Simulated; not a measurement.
Rows from a G0W0 calculation on GaAs (F-43m) (G0W0 on PBE, plane waves, PAW; 4×4×4 mesh, 134 empty bands, screening to 120 eV), in eV. Spin-orbit coupling is left out.

| row | k | band | start | Σx | Σc at the solution | Vxc |
| --- | --- | --- | --- | --- | --- | --- |
| A | Γ | v1 | 7.972 | -17.162 | 1.367 | -15.322 |
| B | Γ | c2 | 11.678 | -7.732 | -4.413 | -12.184 |
| C | Γ | c1 | 8.479 | -11.624 | -4.106 | -16.051 |

Question: Give the quasiparticle energies and the shift of each level.

The quasiparticle equation reads E = start + Σx + Σc(E) − Vxc.

| row | E (eV) | shift (eV) |
| --- | --- | --- |
| A | 7.500 | −0.472 |
| B | 11.717 | +0.039 |
| C | 8.801 | +0.321 |

Limits: not at the basis limit; screening runs away on this mesh; no spin-orbit coupling; coarse k mesh.

Run time: 14 s on 1 × NVIDIA H100 80GB HBM3 (shared by up to 6 runs) with 3 threads of AMD EPYC 7R13 (Zen 3), shared host (G0W0, PBE, GaAs, 2 atoms, k-mesh 4×4×4, cutoff 420 eV, 134 empty bands, screening cutoff 120 eV, contour deformation).

[Runs of the session that timed out or met a known fault of the program may be left out.]

[Cells called generated may have been cut or substituted from an entry of the Crystallography Open Database or the Materials Project.]

[Hosts, paths, dates, database ids (printed as entryN), source tags and the programs' standing remarks are cut or masked in the printed files.]
